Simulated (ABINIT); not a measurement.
# AgCl (Fm-3m): changed settings of a GW run in ABINIT

A base run on AgCl (Fm-3m), then changed inputs.

Main program and level: ABINIT 10.8.3; PBE and many-body steps on it, plane waves.

This is a report of a sequence of runs, with most program output left out.

## (1) The structure

Symmetry: Fm-3m, No. 225, cubic system. The conventional cell has a = 5.545 Å, b = 5.545 Å, c = 5.545 Å, α = 90.00°, β = 90.00°, γ = 90.00°. Nearest to Ag lie 6 Cl at 2.77 Å. Cl has 6 Ag at 2.77 Å nearest. Farther neighbours and most contacts between anions are not listed.

The cell and positions are those that the Materials Project relaxed with its own functionals (PBE, PBE+U or r2SCAN), kept fixed.

## (2) Screening, 4×4×4 mesh, 92 bands, screening to 163.3 eV

This step: ABINIT 10.8.3; RPA screening on PBE, plane waves, norm-conserving pseudopotentials.

The RPA dielectric matrix is built and inverted for each q.

Input file run.abi:

```
acell 3*1.0 Angstrom
rprim 
  0.000000000000 2.772662996800 2.772662996800
  2.772662996800 0.000000000000 2.772662996800
  2.772662996800 2.772662996800 0.000000000000
ntypat 2
znucl 47 17
natom 2
typat 1 2
xred 
  0.000000000000 0.000000000000 0.000000000000
  0.500000000000 0.500000000000 0.500000000000
pp_dirpath "pseudos"
pseudos "Ag.upf, Cl.upf"
ecut 37
ngkpt 4 4 4
nshiftk 1
shiftk 0 0 0
kptopt 1
chksymbreak 0
istwfk *1
occopt 1
irdwfk 1
optdriver 3
nband 92
ecuteps 6
inclvkb 2
awtr 1
symchi 1
indata_prefix "in"
outdata_prefix "out"
tmpdata_prefix "tmp"
```

Started as:

```console
$ OMP_NUM_THREADS=1 mpirun -n 8 abinit run.abi > log
```

It took 11 s on 8 MPI ranks of Arm Neoverse V2, shared host; peak memory 1.4 GiB.

This step gave:

* ε∞ with local fields, on this mesh, along the program's q direction: 5.282
* the same without local fields: 5.735
* plasma frequency: 29.00 eV
* plane waves in the screening matrix: 181

Local fields lower ε∞ by 8 %. On a Γ-centred mesh this coarse the value itself is usually too large, while a short band sum pulls it down.

## (3) Base

The self-energy is evaluated for the states that the input lists, and the levels follow from it, in one-shot runs by the linearised quasiparticle equation.

This step: G0W0 on PBE, plane waves, norm-conserving pseudopotentials.

Changes to run.abi since step 2:

```diff
@@ -23,8 +23,17 @@
 irdwfk 1
-optdriver 3
+optdriver 4
 nband 92
+gwcalctyp 0
+ecutsigx 37
+symsigma 1
+nkptgw 2
+kptgw 
+  0.5000000000 0.0000000000 0.0000000000
+  0.0000000000 0.0000000000 0.0000000000
+bdgw 
+  12 15
+  11 17
 ecuteps 6
-inclvkb 2
-awtr 1
-symchi 1
+irdscr 1
+ppmodel 1
 indata_prefix "in"
```

Wall time 4.3 s (8 MPI ranks); peak memory 1.3 GiB.

This step gave:

- G0W0 gap on the points computed: 2.100 eV
- starting gap on the mesh: 0.9128 eV
- k of the valence top: 0.5, 0, 0
- k of the conduction bottom: 0, 0, 0
- Z at the valence top: 0.799
- Z at the conduction bottom: 0.831
- least direct G0W0 gap on the computed points: 4.645 eV

The gap on the mesh goes from 0.91 eV to 2.10 eV, a correction of +1.19 eV.

## (4) Broadening of the poles

Changes to run.abi since step 3:

```diff
@@ -38,2 +38,3 @@
 ppmodel 1
+zcut 1.0 eV
 indata_prefix "in"
```

The job ended after 4.3 s (8 MPI ranks; peak memory 1.3 GiB).

This step gave:

```yaml
g0w0_gap_on_the_points_computed: 2.100 eV
starting_gap_on_the_mesh: 0.9128 eV
k_of_the_valence_top: 0.5, 0, 0
k_of_the_conduction_bottom: 0, 0, 0
z_at_the_valence_top: 0.799
z_at_the_conduction_bottom: 0.831
least_direct_g0w0_gap_on_the_computed_points: 4.645 eV
```

Against G0W0 in ABINIT (4×4×4 mesh, 92 bands, screening to 163.3 eV, Godby-Needs plasmon pole), the gap moves by +0.000 eV.

## (5) Scissors in G

Changes to run.abi since step 4:

```diff
@@ -38,3 +38,3 @@
 ppmodel 1
-zcut 1.0 eV
+mbpt_sciss 1.0 eV
 indata_prefix "in"
```

The job ended after 4.3 s (8 MPI ranks; peak memory 1.3 GiB).

Numbers from this step:

```yaml
g0w0_gap_on_the_points_computed: 2.209 eV
starting_gap_on_the_mesh: 0.9128 eV
k_of_the_valence_top: 0.5, 0, 0
k_of_the_conduction_bottom: 0, 0, 0
z_at_the_valence_top: 0.8
z_at_the_conduction_bottom: 0.832
least_direct_g0w0_gap_on_the_computed_points: 4.747 eV
```

## (6) Smaller part of the screening matrix

Changes to run.abi since step 5:

```diff
@@ -35,6 +35,5 @@
   11 17
-ecuteps 6
+ecuteps 3
 irdscr 1
 ppmodel 1
-mbpt_sciss 1.0 eV
 indata_prefix "in"
```

Elapsed: 2.8 s, on 8 MPI ranks; peak memory 0.18 GiB.

Numbers from this step:

```
G0W0 gap on the points computed              : 2.12 eV
starting gap on the mesh                     : 0.9128 eV
k of the valence top                         : 0.5, 0, 0
k of the conduction bottom                   : 0, 0, 0
Z at the valence top                         : 0.805
Z at the conduction bottom                   : 0.833
least direct G0W0 gap on the computed points : 4.562 eV
```

## (7) Exchange cutoff

Changes to run.abi since step 6:

```diff
@@ -26,3 +26,3 @@
 gwcalctyp 0
-ecutsigx 37
+ecutsigx 74
 symsigma 1
@@ -35,3 +35,3 @@
   11 17
-ecuteps 3
+ecuteps 6
 irdscr 1
```

Elapsed: 4.7 s, on 8 MPI ranks; peak memory 1.7 GiB.

This step gave:

```
G0W0 gap on the points computed              : 2.105 eV
starting gap on the mesh                     : 0.9128 eV
k of the valence top                         : 0.5, 0, 0
k of the conduction bottom                   : 0, 0, 0
Z at the valence top                         : 0.799
Z at the conduction bottom                   : 0.831
least direct G0W0 gap on the computed points : 4.645 eV
```

## (8) Exchange cutoff of one hartree

Changes to run.abi since step 7:

```diff
@@ -26,3 +26,3 @@
 gwcalctyp 0
-ecutsigx 74
+ecutsigx 1
 symsigma 1
```

Run time: 2.3 s. Hardware: 8 MPI ranks; peak memory 0.13 GiB; 17 s of CPU time.

The run ended normally, though the input holds a fault or crude settings.

The fault put into this input: exchange cutoff of one hartree. It printed a gap of -3.59 eV, an artefact of the input.

## (9) Side by side

Times are wall times on 8 MPI ranks of Arm Neoverse V2, shared host, good to a factor of about two. A run's time includes the screening step that it read.

```tsv
run	mesh	bands	screening cutoff (eV)	DFT gap (eV)	gap on the mesh (eV)	direct (eV)	ε∞ used	time
base	4×4×4	92	163.3	0.913	2.100	4.645	5.28	15 s
broadening of the poles	4×4×4	92	163.3	0.913	2.100	4.645	5.28	15 s
scissors in G	4×4×4	92	163.3	0.913	2.209	4.747	5.28	15 s
smaller part of the screening matrix	4×4×4	92	81.6	0.913	2.120	4.562	5.28	14 s
exchange cutoff	4×4×4	92	163.3	0.913	2.105	4.645	5.28	16 s
```

## (10) Results

```json
{
 "base": "2.100 eV",
 "broadening of the poles": "2.100 eV",
 "scissors in G": "2.209 eV",
 "smaller part of the screening matrix": "2.120 eV",
 "exchange cutoff": "2.105 eV",
 "known limits": "not at the basis limit; d shell near the gap, gap tends to lie low; no spin-orbit coupling; coarse k mesh"
}
```

Broadening of the poles: no change against base (keys changed: zcut). Scissors in G: +0.109 eV against base (keys changed: mbpt_sciss). Smaller part of the screening matrix: +0.020 eV against base (keys changed: ecuteps). Exchange cutoff: +0.005 eV against base (keys changed: ecutsigx). Bands and cutoff are finite, so the gap is not at the basis limit. The miss can reach some tenths of an eV and take either sign; the mesh is an error of its own. In the G0W0 runs levels were corrected at 2 k points alone, so a gap called «on the mesh» is the least over those, and an edge elsewhere would be missed. The 4×4×4 mesh is coarse for this cell, which bears on the long-range parts of exchange and screening. A d shell, filled or nearly so, lies near the gap. One-shot GW converges very slowly in bands there, not always from below, and on a semilocal start the gap tends to come out low; starts rich in exact exchange can overshoot instead. The many-body steps are scalar-relativistic: spin-orbit coupling is not in them.

[Paths, hosts, dates, memory and timing lines, banners, echoed tables and standing remarks are left out of the program output.]

[Logs are printed without paths, hosts, clocks, repeated set-up lines and the standing remarks that a program may print on its own settings, such as how far it seeks lower states.]

[Runs of the session that timed out or met a known fault of the program may be left out.]

[Hosts, paths, dates, database ids (printed as entryN), source tags and the programs' standing remarks are cut or masked in the printed files.]

[G0W0 gaps are taken among the corrected bands and points alone; a level outside them can change the order at an edge.]

[Where the unnamed code stands beside ABINIT at settings called matched, ABINIT's density can come from a denser mesh and the files from another edition; pairs whose starting gaps differed by over 0.03 eV were left out, so agreement reads better than it is.]
